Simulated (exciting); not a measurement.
# Cl L₂,₃-edge absorption of NaClO4, all-electron BSE, part 2 of 3

Wanted: the near-edge spectrum and the bound core excitons at the Cl L₂,₃ edge of NaClO4.

exciting sodium; X-ray absorption, core-level Bethe-Salpeter equation, exchange and statically screened direct term, Tamm-Dancoff, all-electron LAPW+lo LDA.

So far. Step 3 (A richer basis for the empty states): Against the first ground state the total energy moves by -19 meV an atom and the gap by 0.00 eV.

## Step 4: Screening, kernels and BSE for Cl atom 1

The absorber has 4 O at 1.44 Å (tetrahedral, site symmetry -42m).

Contents of input.xml:

```
<input>
  <title>NaClO4</title>
  <structure speciespath="." autormt="false" epslat="1.0e-5">
    <crystal>
      <basevect>-4.6538366863 4.6538366863 5.9583472879</basevect>
      <basevect>4.6538366863 -4.6538366863 5.9583472879</basevect>
      <basevect>4.6538366863 4.6538366863 -5.9583472879</basevect>
    </crystal>
    <species speciesfile="Cl.xml" rmt="1.324">
      <atom coord="0.0000000000 0.0000000000 0.0000000000"/>
    </species>
    <species speciesfile="Na.xml" rmt="1.920">
      <atom coord="0.5000000000 0.5000000000 0.0000000000"/>
    </species>
    <species speciesfile="O.xml" rmt="1.324">
      <atom coord="0.6978541800 0.6978541800 0.6633573700"/>
      <atom coord="0.3021458200 0.9655031900 0.0000000000"/>
      <atom coord="0.9655031900 0.3021458200 0.0000000000"/>
      <atom coord="0.0344968100 0.0344968100 0.3366426300"/>
    </species>
  </structure>
  <groundstate do="skip" xctype="LDA_PW" ngridk="4 4 4" rgkmax="7" gmaxvr="14" nempty="8" swidth="0.001" maxscl="100" epsengy="1e-5"/>
  <xs xstype="BSE" ngridk="3 3 4" ngridq="3 3 4" vkloff="0.097 0.273 0.493" rgkmax="7" nempty="31" gqmax="3" lmaxapwwf="5" lmaxemat="3" broad="0.01654" tevout="true">
    <energywindow intv="6.761 8.441" points="456"/>
    <screening screentype="full" nempty="54"/>
    <BSE xas="true" xasspecies="1" xasatom="1" xasedge="L23" bsetype="singlet" nstlxas="1 27"/>
    <qpointset>
      <qpoint>0 0 0</qpoint>
    </qpointset>
    <plan>
      <doonly task="xsgeneigvec"/>
      <doonly task="writepmatxs"/>
      <doonly task="scrgeneigvec"/>
      <doonly task="scrwritepmat"/>
      <doonly task="screen"/>
      <doonly task="scrcoulint"/>
    </plan>
  </xs>
</input>
```

Contents of input.xml for the exchange start (cutoff and plan only):

```
  gqmax="2.5"
  <plan>
    <doonly task="exccoulint"/>
  </plan>
```

Contents of input.xml for the last start (plan only):

```
  <plan>
    <doonly task="bse"/>
  </plan>
```

Command:

```console
> OMP_NUM_THREADS=1 mpirun -n 4 exciting
> OMP_NUM_THREADS=1 mpirun -n 4 exciting
> OMP_NUM_THREADS=4 exciting
```

Numbers of over 12 decimals in the logs are rounded to 6 here.

The log of the run:

```text
| EXCITING SODIUM started for task xsgeneigvec ( 301)                          =
One-shot GS runs for BSE calculations
One-shot GS runs for k+qmt/2 grids
Info(xsgeneigvec): Generating eigenvectors for Q-point      1
Info(xsgeneigvec): Generation of eigenvectors finished
| EXCITING SODIUM started for task writepmatxs ( 320)                          =
Info(writepmatxs): Momentum matrix elements finished
| EXCITING SODIUM started for task scrgeneigvec ( 401)                         =
One-shot GS runs for BSE calculations
One-shot GS runs for k+qmt/2 grids
Info(xsgeneigvec): Generating eigenvectors for Q-point      1
Using screening GS parameters.
Info(xsgeneigvec): Generation of eigenvectors finished
| EXCITING SODIUM started for task scrwritepmat ( 420)                         =
Info(writepmatxs): Momentum matrix elements finished
Info(scrwritepmat): Momentum matrix elements for screening finished
| EXCITING SODIUM started for task screen ( 430)                               =
Info(screenlauncher): Calculating screening for unshifted q-grid.
Info(screenlauncher): Number of q points:      21
Info(screenlauncher): lowest (partially)  unoccupied state:     21
Info(screenlauncher): highest (partially) occupied state  :     20
Info(screenlauncher): number of occupied states considered:   20
Info(screenlauncher): number of unoccupied states considered:   55
Info(screenlauncher): Starting loop over q-points
Info(screenlauncher): Screening for unshifted q-grid finished
Info(screenlauncher): Screening finished
| EXCITING SODIUM started for task scrcoulint ( 440)                           =
Info(scrcoulintlauncher): Setting up screened Coulomb interaction matrix W.
Info(scrcoulintlauncher): Using momentum transfer vectors from list :   1 to  1
Info(scrcoulintlauncher): Calculating screened Coulomb interaction matrix W
Info(scrcoulintlauncher): Momentum transfer list index: iqmt=  1
Info(scrcoulintlauncher): Momentum transfer: vqmtl=   0.000   0.000   0.000
Info(scrcoulintlauncher): Calculating RR block of W
Info(scrcoulint): Inspecting occupations...
Info(setranges_modxs): Number of non-reduced k-points:       36
Info(setranges_modxs): Number of states considered:       52
Info(setranges_modxs): Number of (partially) occupied states:       10
Info(setranges_modxs): Highest (partially) occupied states:       20
Info(setranges_modxs): Number of (partially) unoccupied states:       32
Info(setranges_modxs): Lowest (partially) unoccupied states:       21
Info(scrcoulint): Selecting transitions...
Info(select_transitions): Inspecting transitions in the  band interval:
  lowest occupied state:   5
  highest occupied state:  10
  lowest unoccupied state:  21
  highest unoccupied state:  47
  Opening gap with a scissor of:      0.000/H      0.000/eV
Info(select_transitions): Number of participating transitions:    5832
Info(scrcoulint): Size of file SCCLI will be about     0.260450 GB
Info(scrcoulint): Using q-grid
Info(scrcoulint): Number of reduced q-points:     21
Info(scrcoulint): Number of non-reduced q-points:     36
Info(scrcoulint): Calculating W(G1,G2,qr) fourier coefficients
Info(scrcoulint): Calculating W matrix elements
Info(scrcoulintlauncher): Screened coulomb interaction finished for iqmt=   1
| EXCITING SODIUM started for task exccoulint ( 441)                           =
Info(exccoulintlauncher): Setting up exchange interaction matrix V.
Info(exccoulintlauncher): Using momentum transfer vectors from list :   1 to  1
Info(exccoulintlauncher):Calculating exchange interaction matrix V
Info(exccoulintlauncher): Momentum transfer list index: iqmt=  1
Info(exccoulintlauncher): Momentum transfer: vqmtl=   0.000   0.000   0.000
Info(exccoulintlauncher): Calculating RR block of V
Info(exccoulint): Inspecting occupations...
Info(setranges_modxs): Number of non-reduced k-points:       36
Info(setranges_modxs): Number of states considered:       52
Info(setranges_modxs): Number of (partially) occupied states:       10
Info(setranges_modxs): Highest (partially) occupied states:       20
Info(setranges_modxs): Number of (partially) unoccupied states:       32
Info(setranges_modxs): Lowest (partially) unoccupied states:       21
Info(exccoulint): Selecting transitions...
Info(select_transitions): Inspecting transitions in the  band interval:
  lowest occupied state:   5
  highest occupied state:  10
  lowest unoccupied state:  21
  highest unoccupied state:  47
  Opening gap with a scissor of:      0.000/H      0.000/eV
Info(select_transitions): Number of participating transitions:    5832
Info(exccoulint): Size of file EXCLI will be about     0.260450 GB
Info(exccoulint): Generating plane wave matrix elements for momentum transfer iqmt=   1
  Timing (in seconds)	   :     928.837
Info(exccoulint): Generating V matrix elements
Info(exccoulint): Zeroing Coulomb potential at G+qmt index:  1
Info(exccoulintlauncher): Exchange interaction finished for iqmt=   1
| EXCITING SODIUM started for task bse ( 445)                                  =
Info(bselauncher): Init time:    0.683256
Info(bselauncher): Setting up and diagonalizing BSE Hamiltonian.
Info(bselauncher): Using momentum transfer vectors from list :   1 to  1
Info(bselauncher): Distributing qmt-points over   1 processes.
Info(bselauncher): BSE type: singlet
Info(bselauncher): Momentum transfer list index: iqmt=  1
Info(bselauncher): Momentum transfer: vqmtl=   0.000   0.000   0.000
Info(bse): Inspecting occupations...
Info(setranges_modxs): Number of non-reduced k-points:       36
Info(setranges_modxs): Number of states considered:       52
Info(setranges_modxs): Number of (partially) occupied states:       10
Info(setranges_modxs): Highest (partially) occupied states:       20
Info(setranges_modxs): Number of (partially) unoccupied states:       32
Info(setranges_modxs): Lowest (partially) unoccupied states:       21
Info(select_transitions): Inspecting transitions in the  band interval:
  lowest occupied state:   5
  highest occupied state:  10
  lowest unoccupied state:  21
  highest unoccupied state:  47
  Opening gap with a scissor of:      0.000/H      0.000/eV
Info(select_transitions): Number of participating transitions:    5832
Info(bse): Selecting transitions...
Info(bse):bsegap (eV):   196.179276
Info(bse): Assembling BSE matrix
  RR/RA blocks of global BSE-Hamiltonian:
  Size of the Hamiltonian:    5832
  Number of k-points:      36
  Distributing matrix to   1 processes
  Local matrix shape   5832 x  5832
Info(bse): max local RAM needed for BSE matrices ~     0.506822 GB
Info(setup_bse_block): Setting up RR part of hamiltonian
Info(setup_bse_block): Singlet spin state
Info(bse): Diagonalizing RR Hamiltonian (TDA)
Info(bse): Invoking Lapack routine ZHEEVR
      5832 eigen solutions found in the interval:
         i1=       1 i2=    5832
Info(bse): Writing excition energies and oscillator strengths to text file.
Info(makespectrum_dist): Making spectrum using formula for coupling with time reversed AR basis.
Info(makespectrum_dist): Using formalism for vanishing momentum transfer.
Info(writederived): Writing quantities derived from the macroscopic dielectric function.
Info(bselauncher): Spectrum finished for iqmt=  1
Info(bselauncher): All done for BSE type singlet
```

It took 32 min on 4 MPI ranks of Intel Xeon at 2.70GHz, shared host.

Wall time by task: xsgeneigvec 27 s, writepmatxs 8.1 s, scrgeneigvec 27 s, scrwritepmat 8.1 s, screen 6.8 min, scrcoulint 5.2 min, exccoulint 16 min, bse 2.7 min.

The Cl L₂,₃ spectrum of Cl atom 1 (energy from the Kohn–Sham onset, core level to the lowest empty state found on the meshes used, 195.98 eV; the ground-state mesh sets it, and the shifted mesh has its lowest transition 0.20 eV above it; Im ε scaled to the maximum of the singlet run; cut below the end of the band set):

```csv
E (eV),isotropic,ε ⊥ c,ε ∥ c
-7.5,0.02,0.02,0.02
-7.0,0.03,0.03,0.03
-6.5,0.04,0.04,0.04
-6.0,0.06,0.06,0.06
-5.5,0.11,0.11,0.11
-5.0,0.25,0.25,0.24
-4.5,0.68,0.69,0.65
-4.0,0.59,0.59,0.57
-3.5,0.27,0.27,0.26
-3.0,0.29,0.30,0.28
-2.5,0.40,0.41,0.39
-2.0,0.18,0.18,0.18
-1.5,0.09,0.09,0.09
-1.0,0.07,0.07,0.07
-0.5,0.06,0.06,0.06
0.0,0.06,0.06,0.06
0.5,0.07,0.07,0.08
1.0,0.08,0.08,0.09
1.5,0.10,0.10,0.12
2.0,0.16,0.14,0.20
2.5,0.21,0.20,0.22
3.0,0.28,0.29,0.26
3.5,0.42,0.40,0.46
4.0,0.79,0.73,0.90
4.5,0.94,0.97,0.89
5.0,0.62,0.66,0.54
5.5,0.55,0.55,0.56
6.0,0.62,0.62,0.62
6.5,0.44,0.47,0.39
7.0,0.31,0.32,0.28
7.5,0.23,0.23,0.24
8.0,0.18,0.18,0.20
8.5,0.16,0.15,0.17
9.0,0.15,0.14,0.16
9.5,0.13,0.13,0.15
10.0,0.14,0.13,0.15
10.5,0.15,0.15,0.17
11.0,0.17,0.16,0.19
11.5,0.18,0.19,0.17
12.0,0.21,0.23,0.18
12.5,0.24,0.25,0.23
13.0,0.24,0.25,0.23
13.5,0.28,0.28,0.28
14.0,0.27,0.27,0.28
14.5,0.27,0.26,0.28
15.0,0.27,0.26,0.29
15.5,0.25,0.23,0.27
16.0,0.22,0.22,0.23
16.5,0.23,0.24,0.22
```

Maxima (height): -4.3 eV (0.81), -2.6 eV (0.42), 4.3 eV (1.00), 5.9 eV (0.62) and 13.7 eV (0.28).

The Hamiltonian has 5832 rows. The lowest groups of eigenvalues and the brightest ones, on the scale above (the program counts from the shifted mesh's onset, 0.20 eV higher). Core spinors bring spin-forbidden partners, so dark means forbidden by spin or by symmetry, and the shifted mesh splits states that symmetry would keep together:

```csv
energy (eV),states within 10 meV,relative strength
-4.411,1,0.0023
-4.358,3,0.43
-4.337,1,0.99
-4.320,2,0.72
-4.304,1,0.76
-4.274,3,1.00
-4.260,1,0.56
-2.649,2,0.71
-2.547,1,0.58
```

## Step 5: Independent particles

input.xml, as its differences from that of step 4:

```diff
@@ -25,3 +25,3 @@
     <screening screentype="full" nempty="54"/>
-    <BSE xas="true" xasspecies="1" xasatom="1" xasedge="L23" bsetype="singlet" nstlxas="1 27"/>
+    <BSE xas="true" xasspecies="1" xasatom="1" xasedge="L23" bsetype="IP" nstlxas="1 27"/>
     <qpointset>
@@ -30,8 +30,3 @@
     <plan>
-      <doonly task="xsgeneigvec"/>
-      <doonly task="writepmatxs"/>
-      <doonly task="scrgeneigvec"/>
-      <doonly task="scrwritepmat"/>
-      <doonly task="screen"/>
-      <doonly task="scrcoulint"/>
+      <doonly task="bse"/>
     </plan>
```

Command:

```console
> OMP_NUM_THREADS=4 exciting
```

The log of the run:

```text
| EXCITING SODIUM started for task bse ( 445)                                  =
Info(bselauncher): Init time:    0.731677
Info(bselauncher): Setting up and diagonalizing BSE Hamiltonian.
Info(bselauncher): Using momentum transfer vectors from list :   1 to  1
Info(bselauncher): Distributing qmt-points over   1 processes.
Info(bselauncher): BSE type: IP
Info(bselauncher): Momentum transfer list index: iqmt=  1
Info(bselauncher): Momentum transfer: vqmtl=   0.000   0.000   0.000
Info(bse): Inspecting occupations...
Info(setranges_modxs): Number of non-reduced k-points:       36
[...]
highest unoccupied state:  47
  Opening gap with a scissor of:      0.000/H      0.000/eV
Info(select_transitions): Number of participating transitions:    5832
Info(bse): Selecting transitions...
Info(bse):bsegap (eV):   196.179276
Info(bse): IP requested, nothing much to do
Info(bse): Writing excition energies and oscillator strengths to text file.
Info(makespectrum_dist): Making spectrum using formula for coupling with time reversed AR basis.
Info(makespectrum_dist): Using formalism for vanishing momentum transfer.
Info(writederived): Writing quantities derived from the macroscopic dielectric function.
Info(bselauncher): Spectrum finished for iqmt=  1
Info(bselauncher): All done for BSE type IP
```

Wall time 3 s (4 threads).

Maxima (height): 2.0 eV (0.61), 3.6 eV (0.40), 10.6 eV (0.65), 12.2 eV (0.53) and 15.2 eV (0.30). The spectrum differs from the singlet run by 86 % r.m.s. Moving the earlier curve by +6.3 eV leaves 27 %. The highest maximum lies at 10.6 eV (0.65), against 4.3 eV (1.00).

## Step 6: Exchange alone

input.xml, as its differences from that of step 5:

```diff
@@ -25,3 +25,3 @@
     <screening screentype="full" nempty="54"/>
-    <BSE xas="true" xasspecies="1" xasatom="1" xasedge="L23" bsetype="IP" nstlxas="1 27"/>
+    <BSE xas="true" xasspecies="1" xasatom="1" xasedge="L23" bsetype="RPA" nstlxas="1 27"/>
     <qpointset>
```

Command:

```console
> OMP_NUM_THREADS=4 exciting
```

The log of the run:

```text
| EXCITING SODIUM started for task bse ( 445)                                  =
Info(bselauncher): Init time:    0.739221
Info(bselauncher): Setting up and diagonalizing BSE Hamiltonian.
Info(bselauncher): Using momentum transfer vectors from list :   1 to  1
Info(bselauncher): Distributing qmt-points over   1 processes.
Info(bselauncher): BSE type: RPA
Info(bselauncher): Momentum transfer list index: iqmt=  1
Info(bselauncher): Momentum transfer: vqmtl=   0.000   0.000   0.000
Info(bse): Inspecting occupations...
Info(setranges_modxs): Number of non-reduced k-points:       36
[...]
Info(setup_bse_block): Setting up RR part of hamiltonian
Info(setup_bse_block): Using RPA approximation
Info(bse): Diagonalizing RR Hamiltonian (TDA)
Info(bse): Invoking Lapack routine ZHEEVR
      5832 eigen solutions found in the interval:
         i1=       1 i2=    5832
Info(bse): Writing excition energies and oscillator strengths to text file.
Info(makespectrum_dist): Making spectrum using formula for coupling with time reversed AR basis.
Info(makespectrum_dist): Using formalism for vanishing momentum transfer.
Info(writederived): Writing quantities derived from the macroscopic dielectric function.
Info(bselauncher): Spectrum finished for iqmt=  1
Info(bselauncher): All done for BSE type RPA
```

Run time: 2.7 min. Hardware: 4 threads.

Maxima (height): 2.1 eV (0.57), 3.7 eV (0.39), 10.7 eV (0.62), 12.2 eV (0.53) and 15.2 eV (0.31). The spectrum differs from the independent-particle run by 5 % r.m.s. The highest maximum lies at 10.7 eV (0.62), against 10.6 eV (0.65).

## Step 7: Local-field cutoff

Changed against the first singlet run: cutoff of the screened term (bohr⁻¹) from 3 to 2 and cutoff of the exchange term (bohr⁻¹) from 2.5 to 2.

input.xml, as its differences from that of step 6:

```diff
@@ -22,6 +22,6 @@
   <groundstate do="skip" xctype="LDA_PW" ngridk="4 4 4" rgkmax="7" gmaxvr="14" nempty="8" swidth="0.001" maxscl="100" epsengy="1e-5"/>
-  <xs xstype="BSE" ngridk="3 3 4" ngridq="3 3 4" vkloff="0.097 0.273 0.493" rgkmax="7" nempty="31" gqmax="3" lmaxapwwf="5" lmaxemat="3" broad="0.01654" tevout="true">
+  <xs xstype="BSE" ngridk="3 3 4" ngridq="3 3 4" vkloff="0.097 0.273 0.493" rgkmax="7" nempty="31" gqmax="2" lmaxapwwf="5" lmaxemat="3" broad="0.01654" tevout="true">
     <energywindow intv="6.761 8.441" points="456"/>
     <screening screentype="full" nempty="54"/>
-    <BSE xas="true" xasspecies="1" xasatom="1" xasedge="L23" bsetype="RPA" nstlxas="1 27"/>
+    <BSE xas="true" xasspecies="1" xasatom="1" xasedge="L23" bsetype="singlet" nstlxas="1 27"/>
     <qpointset>
@@ -30,3 +30,6 @@
     <plan>
-      <doonly task="bse"/>
+      <doonly task="xsgeneigvec"/>
+      <doonly task="screen"/>
+      <doonly task="scrcoulint"/>
+      <doonly task="exccoulint"/>
     </plan>
```

Contents of input.xml for the last start (plan only):

```
  <plan>
    <doonly task="bse"/>
  </plan>
```

Command:

```console
> OMP_NUM_THREADS=1 mpirun -n 4 exciting
> OMP_NUM_THREADS=4 exciting
```

The log of the run:

```text
| EXCITING SODIUM started for task xsgeneigvec ( 301)                          =
One-shot GS runs for BSE calculations
One-shot GS runs for k+qmt/2 grids
Info(xsgeneigvec): Generating eigenvectors for Q-point      1
Info(xsgeneigvec): Generation of eigenvectors finished
| EXCITING SODIUM started for task screen ( 430)                               =
Info(screenlauncher): Calculating screening for unshifted q-grid.
Info(screenlauncher): Number of q points:      21
Info(screenlauncher): lowest (partially)  unoccupied state:     21
[...]
Info(setup_bse_block): Setting up RR part of hamiltonian
Info(setup_bse_block): Singlet spin state
Info(bse): Diagonalizing RR Hamiltonian (TDA)
Info(bse): Invoking Lapack routine ZHEEVR
      5832 eigen solutions found in the interval:
         i1=       1 i2=    5832
Info(bse): Writing excition energies and oscillator strengths to text file.
Info(makespectrum_dist): Making spectrum using formula for coupling with time reversed AR basis.
Info(makespectrum_dist): Using formalism for vanishing momentum transfer.
Info(writederived): Writing quantities derived from the macroscopic dielectric function.
Info(bselauncher): Spectrum finished for iqmt=  1
Info(bselauncher): All done for BSE type singlet
```

Wall time 16 min (4 MPI ranks).

Wall time by task: xsgeneigvec 25 s, screen 3.3 min, scrcoulint 2.3 min, exccoulint 6.3 min, bse 3.7 min.

These settings are cheaper. Against the singlet run the r.m.s. difference is 12 %. The highest maximum lies at 4.3 eV (0.94), against 4.3 eV (1.00). The first bright state moves from -4.36 to -4.21 eV. The kernels miss the short-range part of the Coulomb interaction, its components above their cutoff.

```csv
E (eV),first run,this run
-7.0,0.03,0.03
-6.0,0.06,0.05
-5.0,0.25,0.18
-4.0,0.59,0.75
-3.0,0.29,0.26
-2.0,0.18,0.25
-1.0,0.07,0.08
0.0,0.06,0.07
1.0,0.08,0.09
2.0,0.16,0.18
3.0,0.28,0.30
4.0,0.79,0.74
5.0,0.62,0.62
6.0,0.62,0.60
7.0,0.31,0.30
8.0,0.18,0.18
9.0,0.15,0.14
10.0,0.14,0.13
11.0,0.17,0.17
12.0,0.21,0.21
13.0,0.24,0.24
14.0,0.27,0.27
15.0,0.27,0.27
16.0,0.22,0.23
```

[end of part 2 of 3]

[Banner, clock and machine lines of the logs are left out without a mark of their own.]

[Logs are printed without paths, hosts, clocks, repeated set-up lines and the standing remarks that a program may print on its own settings, such as how far it seeks lower states.]

[Hosts, paths, dates, database ids (printed as entryN), source tags and the programs' standing remarks are cut or masked in the printed files.]
